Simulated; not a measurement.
# Charge state 0 of Fe_Si in SiC (F-43m)

Aim: the structure, spin and electronic states of Fe_Si in SiC (F-43m) with charge 0. The model is a cell of 54 host atoms with 1 Si taken out and 1 Fe put in.

Method: plane-wave PAW DFT, r2SCAN; relaxation and single points of a defect supercell.

## 1. The structure

The cell holds 54 atoms: 26 Si, 27 C and 1 Fe. Its edges and angles: a = 9.242 Å, b = 9.242 Å, c = 9.242 Å, α = 60.0°, β = 60.0°, γ = 60.0°. It derives from SiC (space group F-43m). Nearest the centre at fractional (0.333, 0.667, 0.667): Fe35 at 0.00 Å, C30 at 1.89 Å, C34 at 1.89 Å, C36 at 1.89 Å, C18 at 1.89 Å, Si25 at 3.08 Å, Si23 at 3.08 Å, Si13 at 3.08 Å.

Coordinates:

```xyz
54
Lattice="0.0000 6.5349 6.5349 6.5349 0.0000 6.5349 6.5349 6.5349 0.0000" Properties=species:S:1:pos:R:3 pbc="T T T"
Si    0.0000    0.0000    0.0000
C     1.0891    1.0891    1.0891
Si    2.1783    2.1783    0.0000
C     3.2674    3.2674    1.0891
Si    4.3566    4.3566    0.0000
C     5.4457    5.4457    1.0891
Si    2.1783    0.0000    2.1783
C     3.2674    1.0891    3.2674
Si    4.3566    2.1783    2.1783
C     5.4457    3.2674    3.2674
Si    6.5349    4.3566    2.1783
C     7.6240    5.4457    3.2674
Si    4.3566    0.0000    4.3566
C     5.4457    1.0891    5.4457
Si    6.5349    2.1783    4.3566
C     7.6240    3.2674    5.4457
Si    8.7132    4.3566    4.3566
C     9.8023    5.4457    5.4457
Si    0.0000    2.1783    2.1783
C     1.0891    3.2674    3.2674
Si    2.1783    4.3566    2.1783
C     3.2674    5.4457    3.2674
Si    4.3566    6.5349    2.1783
C     5.4457    7.6240    3.2674
Si    2.1783    2.1783    4.3566
C     3.2674    3.2674    5.4457
Si    4.3566    4.3566    4.3566
C     5.4457    5.4457    5.4457
Si    6.5349    6.5349    4.3566
C     7.6240    7.6240    5.4457
Si    4.3566    2.1783    6.5349
C     5.4457    3.2674    7.6240
Si    6.5349    4.3566    6.5349
C     7.6240    5.4457    7.6240
Fe    8.7132    6.5349    6.5349
C     9.8023    7.6240    7.6240
Si    0.0000    4.3566    4.3566
C     1.0891    5.4457    5.4457
Si    2.1783    6.5349    4.3566
C     3.2674    7.6240    5.4457
Si    4.3566    8.7132    4.3566
C     5.4457    9.8023    5.4457
Si    2.1783    4.3566    6.5349
C     3.2674    5.4457    7.6240
Si    4.3566    6.5349    6.5349
C     5.4457    7.6240    7.6240
Si    6.5349    8.7132    6.5349
C     7.6240    9.8023    7.6240
Si    4.3566    4.3566    8.7132
C     5.4457    5.4457    9.8023
Si    6.5349    6.5349    8.7132
C     7.6240    7.6240    9.8023
Si    8.7132    8.7132    8.7132
C     9.8023    9.8023    9.8023
```

Known beforehand: the electronic dielectric constant, 7.06, and the static one, 10.43, computed on the host (DFPT, PBEsol, on the r2SCAN cell), and a cell off the functional's own equilibrium shifts the ionic part.

The cell's shortest repeat is 9.2 Å.

## 2. Relaxation, r2SCAN

Each atom starts 0.05 Å or so off its site in a random direction: a symmetric start keeps its symmetry, and would miss off-centre moves and Jahn–Teller distortions. Forces are taken on a 2×2×2 shifted mesh.

Contents of q0.relax/input.yaml:

```yaml
crystal:
  lattice:
    - [0.0, 2.17829624, 2.17829624]
    - [2.17829624, 0.0, 2.17829624]
    - [2.17829624, 2.17829624, 0.0]
  atoms:
    - { symbol: Si, position: [0.0, 0.0, 0.0] }
    - { symbol: C, position: [0.25, 0.25, 0.25] }
  supercell: [3, 3, 3]
  defects: [{ substitution: { at: 34, symbol: Fe } }]
basis:
  ecutwfc: 500
  xc_grid: 2
hamiltonian:
  xc: r2scan
  pseudopotentials: { kind: paw, paw: { folder: soft_1 } }
kpoints:
  mp_grid: { grid: [2, 2, 2], shift: [0.5, 0.5, 0.5] }
scf:
  occupations: { method: fixed }
  max_iter: 80
output:
  forces: true
  charged_corrections: { epsilon: 7.06, static_epsilon: 10.43 }
relax:
  f_tol: 0.02
  max_steps: 80
  random_displacement: { amplitude: 0.05, seed: 3696 }
checkpoint:
  write: "../q0.relax.run"
  compress: false
  write_wavefunctions: true
  write_every: 100000
```

The run is started by

```console
dft run input.yaml --threads 4 --pin off --max-ram 7536MiB --backend cpu --events-out ev --progress --plain --runs-dir out
```

Numbers of over 12 decimals in the logs are rounded to 6 here.

The program printed:

```text
[... repeated set-up lines and file paths are left out, and long positions are rounded to six places ...]
Engine: dft, aarch64-unknown-linux-gnu
Pseudopotentials: kind: paw
Pseudopotential: Si, paw, valence charge 4, recommended cutoff 500 eV (meta_gga), soft_1/Si.paw
Pseudopotential: C, paw, valence charge 4, recommended cutoff 500 eV (meta_gga), soft_1/C.paw
Pseudopotential: Fe, paw, valence charge 16, recommended cutoff 500 eV (meta_gga), soft_1/Fe.paw
Functional definition: r2SCAN
  parameter k0 = 0.174
  parameter k1 = 0.065
  parameter a1 = 4.9479
  exchange = r2scan_x(k0 = k0, k1 = k1, a1 = a1)
  correlation = r2scan_c
Crystal: 54 atoms, lattice volume = 558.142 Å³
Basis set: ecut = 500 eV, 14163 PW (Γ), exchange–correlation on 144×144×144 points (8 copies of the dense FFT grid, shifted against one another)
Bands: 168, of which v1, the nominal top of the filled ones, is band 114 counted from 1 (113 counted from 0)
Symmetry: 1 space group operations
k-points: 4 of 8 (time reversal used)
Non-local potential: Si, projectors of the file, l = 0: 2, l = 1: 2, l = 2: 1
Non-local potential: C, projectors of the file, l = 0: 2, l = 1: 2, l = 2: 1
Non-local potential: Fe, projectors of the file, l = 0: 3, l = 1: 2, l = 2: 3, l = 3: 1
PAW form: soft (Blöchl's): semilocal exchange-correlation on the pseudo side does not see the compensation charge
PAW frozen core: Si, regenerated for the run's functional (the file was generated under x = pbe(κ = 0.804, μ = 0.219515), c = pbe(β = 0.066725))
PAW frozen core: C, regenerated for the run's functional (the file was generated under x = pbe(κ = 0.804, μ = 0.219515), c = pbe(β = 0.066725))
PAW frozen core: Fe, regenerated for the run's functional (the file was generated under x = pbe(κ = 0.804, μ = 0.219515), c = pbe(β = 0.066725))
PAW one-centre angular grid: Si, 302 points (default); XC on 160 Gauss nodes
PAW one-centre angular grid: C, 302 points (default); XC on 219 of its mesh's 2255 points in the sphere
PAW one-centre angular grid: Fe, 590 points (default); XC on 160 Gauss nodes
Initial density: superposition of atomic densities (chi_scale 0.1, normalization cell, long waves kept (reshape's long-wave potential 0.12 eV rms))
Initial wavefunctions: pseudopotential atomic-orbital guess
Functional: x = r2scan, c = r2scan; τ floored in thin density (d = 2e-4 eV/Å³)
SCF iter   1: F=—  HF=-27937.237421 eV  |F-HF|=—  |Δ(HF+E_count)|=         —  Δρ=1.38e-1  dr2=1.35e2  dr2_τ=1.33e1  ethr=3.10e-3  ⟨swp⟩=4.0  Hψ=2301  notcnv=0  defer=204
preconditioner: auto → Resta (q_TF=auto, 2.350 Å⁻¹)  ε∞=4.1  [insulator: Δε(μ)=0.974 eV  Ē_g=13.184 eV  n_scr=112 (ndim 8)  ℏωp=23.3 eV  f_vac=0.000  ε∞_Penn≈4.1]
SCF iter   2: F=—  HF=-27915.003712 eV  |F-HF|=—  |Δ(HF+E_count)|=    2.22e1  Δρ=1.69e-1  dr2=1.93e2  dr2_τ=3.35e0  ethr=3.10e-3  ⟨swp⟩=4.0  Hψ=1340  notcnv=0  defer=200
SCF iter   3: F=—  HF=-27934.428954 eV  |F-HF|=—  |Δ(HF+E_count)|=    1.94e1  Δρ=1.85e-1  dr2=2.50e2  dr2_τ=2.31e0  ethr=3.10e-3  ⟨swp⟩=4.0  Hψ=1983  notcnv=0  defer=204
SCF iter   4: F=—  HF=-27908.504540 eV  |F-HF|=—  |Δ(HF+E_count)|=    2.59e1  Δρ=6.02e-2  dr2=2.37e1  dr2_τ=6.69e-1  ethr=3.10e-3  ⟨swp⟩=4.0  Hψ=1377  notcnv=0  defer=204
SCF iter   5: F=—  HF=-27907.114904 eV  |F-HF|=—  |Δ(HF+E_count)|=    1.39e0  Δρ=2.36e-2  dr2=2.36e0  dr2_τ=4.68e-2  ethr=3.10e-3  ⟨swp⟩=2.0  Hψ=809  notcnv=0  defer=201
SCF iter   6: F=—  HF=-27907.317438 eV  |F-HF|=—  |Δ(HF+E_count)|=   2.03e-1  Δρ=5.70e-3  dr2=2.17e-1  dr2_τ=5.36e-2  ethr=1.04e-3  ⟨swp⟩=3.0  Hψ=1022  notcnv=0  defer=199
SCF iter   7: F=—  HF=-27907.367166 eV  |F-HF|=—  |Δ(HF+E_count)|=   4.97e-2  Δρ=1.24e-2  dr2=1.12e0  dr2_τ=1.68e-2  ethr=9.50e-5  ⟨swp⟩=3.2  Hψ=1126  notcnv=0  defer=208
SCF iter   8: F=—  HF=-27907.289158 eV  |F-HF|=—  |Δ(HF+E_count)|=   7.80e-2  Δρ=3.98e-3  dr2=1.16e-1  dr2_τ=1.76e-3  ethr=9.50e-5  ⟨swp⟩=3.0  Hψ=670  notcnv=0  defer=208
SCF iter   9: F=—  HF=-27907.281848 eV  |F-HF|=—  |Δ(HF+E_count)|=   7.31e-3  Δρ=1.22e-3  dr2=9.26e-3  dr2_τ=1.99e-4  ethr=5.09e-5  ⟨swp⟩=2.2  Hψ=658  notcnv=0  defer=208
SCF iter  10: F=—  HF=-27907.281492 eV  |F-HF|=—  |Δ(HF+E_count)|=   3.56e-4  Δρ=4.96e-4  dr2=1.57e-3  dr2_τ=4.28e-5  ethr=4.06e-6  ⟨swp⟩=2.8  Hψ=737  notcnv=0  defer=208
SCF iter  11: F=—  HF=-27907.281335 eV  |F-HF|=—  |Δ(HF+E_count)|=   1.56e-4  Δρ=4.49e-5  dr2=1.31e-5  dr2_τ=7.03e-7  ethr=6.90e-7  ⟨swp⟩=2.2  Hψ=708  notcnv=0  defer=208
SCF iter  12: F=-27907.281333 eV  HF=-27907.281334 eV  |F-HF|=4.42e-7  |Δ(HF+E_count)|=   1.71e-6  Δρ=1.48e-5  dr2=1.17e-6  dr2_τ=1.19e-7  ethr=4.39e-9  ⟨swp⟩=5.0  Hψ=2218  notcnv=0
SCF 1 converged in 12 iterations: F = -27907.281333 eV  dr2 = 1.17e-6
  greatest PAW one-centre occupation: 1.001 electrons in one spin orbital (limit 2), on the Fe atom at site 34 (counted from 0), in its partial waves of l = 0
relax step   1: F+E_penalty+E_count = -27907.28133326 eV  Δ(F+E_penalty+E_count) = +0.000e0 eV  max|allowed force component| = 1.960e0 eV/Å  Δτ_max = 0.0000 Å  (12 SCF iters, dr2 threshold 1.00e-5 eV, accepted)
[... the SCF cycles and remarks between the steps are left out from here to the last step ...]
relax step   2: F+E_penalty+E_count = -27908.59298305 eV  Δ(F+E_penalty+E_count) = -1.312e0 eV  max|allowed force component| = 1.112e0 eV/Å  Δτ_max = 0.0575 Å  (7 SCF iters, dr2 threshold 1.00e-4 eV, accepted)
relax step   3: F+E_penalty+E_count = -27909.01447243 eV  Δ(F+E_penalty+E_count) = -4.215e-1 eV  max|allowed force component| = 2.672e-2 eV/Å  Δτ_max = 0.0354 Å  (6 SCF iters, dr2 threshold 7.73e-5 eV, accepted)
relax step   4: F+E_penalty+E_count = -27909.01447395 eV  Δ(F+E_penalty+E_count) = -1.517e-6 eV  max|allowed force component| = 2.670e-2 eV/Å  Δτ_max = 0.0000 Å  (5 SCF iters, accepted)
SCF iter   1: F=—  HF=-27909.014802 eV  |F-HF|=—  |Δ(HF+E_count)|=         —  Δρ=1.51e-4  dr2=8.14e-5  dr2_τ=1.25e-4  ethr=6.11e-7  ⟨swp⟩=4.0  Hψ=1240  notcnv=0  defer=207
SCF iter   2: F=—  HF=-27909.014602 eV  |F-HF|=—  |Δ(HF+E_count)|=   2.00e-4  Δρ=8.49e-5  dr2=2.53e-5  dr2_τ=1.08e-6  ethr=3.57e-8  ⟨swp⟩=2.0  Hψ=1160  notcnv=0  defer=207
SCF iter   3: F=—  HF=-27909.014619 eV  |F-HF|=—  |Δ(HF+E_count)|=   1.70e-5  Δρ=1.76e-4  dr2=1.83e-4  dr2_τ=2.76e-6  ethr=1.11e-8  ⟨swp⟩=3.0  Hψ=946  notcnv=0  defer=207  recentre
SCF iter   4: F=—  HF=-27909.014603 eV  |F-HF|=—  |Δ(HF+E_count)|=   1.60e-5  Δρ=2.28e-5  dr2=2.38e-6  dr2_τ=9.61e-8  ethr=1.11e-8  ⟨swp⟩=2.8  Hψ=944  notcnv=0  defer=207
SCF iter   5: F=—  HF=-27909.014603 eV  |F-HF|=—  |Δ(HF+E_count)|=   6.28e-8  Δρ=5.39e-6  dr2=1.02e-7  dr2_τ=6.65e-9  ethr=1.05e-9  ⟨swp⟩=2.0  Hψ=630  notcnv=0  defer=207
SCF iter   6: F=-27909.014604 eV  HF=-27909.014604 eV  |F-HF|=3.34e-9  |Δ(HF+E_count)|=   4.52e-8  Δρ=1.79e-6  dr2=1.03e-8  dr2_τ=7.73e-10  ethr=4.39e-11  ⟨swp⟩=4.0  Hψ=1954  notcnv=0
SCF 5 converged in 6 iterations: F = -27909.014604 eV  dr2 = 1.03e-8
relax step   5: F+E_penalty+E_count = -27909.01460353 eV  Δ(F+E_penalty+E_count) = -1.296e-4 eV  max|allowed force component| = 1.290e-2 eV/Å  Δτ_max = 0.0012 Å  (6 SCF iters, accepted)
NSCF: frozen V_eff on 4 k-points
the band table was solved once a step of the walk had ended and its energy, with any forces and stress, was formed, with the checks that follow a solve (3955 applications of the Hamiltonian). They found nothing against the state; [...]
iter 1 solved again at ethr=4.49e-12 eV; its pass at ethr=3.10e-3 eV (dr2=1.02e-8 eV) is discarded
SCF iter   1: F=—  HF=-27909.014604 eV  |F-HF|=—  |Δ(HF+E_count)|=         —  Δρ=1.79e-6  dr2=1.03e-8  dr2_τ=7.73e-10  ethr=4.49e-12  ⟨swp⟩=1.0  Hψ=1880  notcnv=0
SCF iter   2: F=-27909.014604 eV  HF=-27909.014604 eV  |F-HF|=5.17e-10  |Δ(HF+E_count)|=   3.23e-9  Δρ=1.13e-6  dr2=4.72e-9  dr2_τ=1.65e-10  ethr=4.49e-12  ⟨swp⟩=3.0  Hψ=1600  notcnv=0
SCF 6 converged in 2 iterations: F = -27909.014604 eV  dr2 = 4.72e-9
NSCF: frozen V_eff on 4 k-points
the band table was solved once a step of the walk had ended and its energy, with any forces and stress, was formed, with the checks that follow a solve (2473 applications of the Hamiltonian). They found nothing against the state; [...]
SCF converged after 2 iterations
Free energy (F): -27909.014604 eV
Harris-Foulkes:  -27909.014604 eV  (|F-HF|=5.17e-10)
Internal energy: -27909.014604 eV  (E = F + TS)
E sigma→0 (E₀):  -27909.014604 eV
Fermi energy:    10.085803 eV
--- Per-component energies (eV) ---
  E_band       = 332.659464
  E_kinetic    = 3896.433112
  E_local      = -6585.230712  (includes V_loc(G=0)·N_el)
  E_nonlocal   = 1459.601123
  E_hartree    = 2643.125331
  E_xc         = -2789.215820
  E_vxc        = -3282.935054  (∫ρ·V_xc dr)
  E_paw        = -17613.023667  (= ΣΔE_a)
  E_vpaw       = -598.380285  (= ΣTr[D̂ρ^β])
  E_aug_tail   = -0.000797  (compensation charges beyond the density's cutoff)
  E_vtau       = 156.918418  (kinetic-family band-sum trace: ∫τ·v_τ [+ j·A + Jᵃ·Aᵃ] dr)
  E_ewald      = -8917.757544
  E_core_change = -2.945629  (= ΣΔE_core)
  E_smearing   = -0.000000  (= −TS)
  E_closure    = -0.000000  (closes the sum)
  Σ components = -27909.014604   (vs F -27909.014604, Δ=0.00e0)
--- Forces (eV/Å), atoms counted from 1 ---
  atom   1  Si     0.00011492    -0.00033306     0.00096734
  atom   2  C      0.00164185    -0.00084003     0.00079576
  [... 2 atoms left out ...]
  atom   5  Si    -0.00110197    -0.00054699     0.00228254
  [... 7 atoms left out ...]
  atom  13  Si    -0.00075176    -0.00015770    -0.00341269
  [... 4 atoms left out ...]
  atom  18  C     -0.00112484    -0.00057362     0.00115794
  [... 4 atoms left out ...]
  atom  23  Si     0.00150480    -0.00252299     0.00100912
  [... 6 atoms left out ...]
  atom  30  C     -0.00518377     0.00451673    -0.00412221
  atom  31  Si    -0.00030044     0.00168205    -0.00146611
  [... 2 atoms left out ...]
  atom  34  C      0.00168982     0.00023769    -0.00126371
  atom  35  Fe     0.01188438     0.00051799     0.01282040
  atom  36  C     -0.00737319    -0.00719727    -0.00676216
  [... 16 atoms left out ...]
  atom  53  Si    -0.00317682     0.00106046    -0.00025614
  [... 1 atom left out ...]
  max |Σ_I F_I| component: 3.36e-3 eV/Å
--- Band table (eV) ---
  k-point 0: bands = ["-79.6263", "-44.4014", "-44.3945", "-44.3934", [... 160 left out ...] "18.0534", "18.2212", "18.3094", "18.3096"]
  k-point 1: bands = ["-79.6263", "-44.4014", "-44.3945", "-44.3934", [... 160 left out ...] "17.9991", "18.0430", "18.0962", "18.1688"]
  [... further k-points left out ...]
--- Relaxed structure (5 steps of the walk, 5 accepted, 0 SCFs on fresh bases) ---
  F+E_penalty+E_count = -27909.01460353 eV   max|allowed force component| = 1.290e-2 eV/Å
  atoms:
    - { symbol: Si, position: [0.000439, 0.000105, -0.000581] }
    - { symbol: C, position: [0.083748, 0.083497, 0.082810] }
    [... 2 atoms left out ...]
    - { symbol: Si, position: [0.001295, 0.000705, 0.665383] }
    [... 7 atoms left out ...]
    - { symbol: Si, position: [0.001311, 0.666079, 1.0268059703277821e-5] }
    [... 4 atoms left out ...]
    - { symbol: C, position: [0.082450, 0.750610, 0.749931] }
    [... 4 atoms left out ...]
    - { symbol: Si, position: [0.332966, 0.000831, 0.665351] }
    [... 6 atoms left out ...]
    - { symbol: C, position: [0.417519, 0.415559, 0.749913] }
    - { symbol: Si, position: [0.332956, 0.666050, 0.000148] }
    [... 2 atoms left out ...]
    - { symbol: C, position: [0.417552, 0.750603, 0.414819] }
    - { symbol: Fe, position: [0.333935, 0.666945, 0.666316] }
    - { symbol: C, position: [0.417628, 0.750703, 0.750023] }
    [... 16 atoms left out ...]
    - { symbol: Si, position: [0.667756, 0.666058, 0.665351] }
    [... 1 atom left out ...]
```

Wall time 2.5 min (4 threads of Arm Neoverse V1, shared host); peak memory 2.9 GiB.

Relaxation path:

```csv
step,energy less that of the first step (eV),largest force component (eV/Å)
1,0.0000,1.9601
2,-1.3116,1.1121
3,-1.7331,0.0267
4,-1.7331,0.0267
5,-1.7333,0.0129
```

The atoms that moved most (Å, from the sites as typed, ahead of the random displacement, the mean shift of all atoms taken out):

```csv
atom,dx,dy,dz,length
C36,0.007,0.007,0.007,0.012
Si31,-0.001,-0.001,-0.010,0.010
Si23,-0.001,-0.010,-0.001,0.010
Si29,0.002,-0.010,0.002,0.010
Si17,-0.010,0.002,0.002,0.010
Si53,-0.010,-0.001,-0.001,0.010
Si33,0.002,0.002,-0.010,0.010
C34,-0.006,-0.006,0.006,0.010
```

The largest force component ends at 0.0129 eV/Å, within the tolerance of 0.02 eV/Å. The energy fell by 1.73 eV, counted from the randomly displaced start.

Neighbours of Fe35 at the end:

```csv
atom,distance (Å)
C36,1.895
C30,1.897
C18,1.898
C34,1.898
Si53,3.077
Si31,3.077
Si23,3.077
Si47,3.079
Si25,3.079
Si13,3.079
Si51,3.079
Si21,3.079
Si5,3.079
Si29,3.081
Si17,3.081
Si33,3.081
```

(Part 1 of 2 ends here.)

[Logs are printed without paths, hosts, clocks, repeated set-up lines and the standing remarks that a program may print on its own settings, such as how far it seeks lower states.]

[Hosts, paths, dates, database ids (printed as entryN), source tags and the programs' standing remarks are cut or masked in the printed files.]

[A defect's name tells the site on which it was built; relaxed atoms can leave that site.]

[For some hosts the program warned that the k-mesh of the response run may be too coarse for force constants and the static dielectric constant; such warnings are not shown here.]
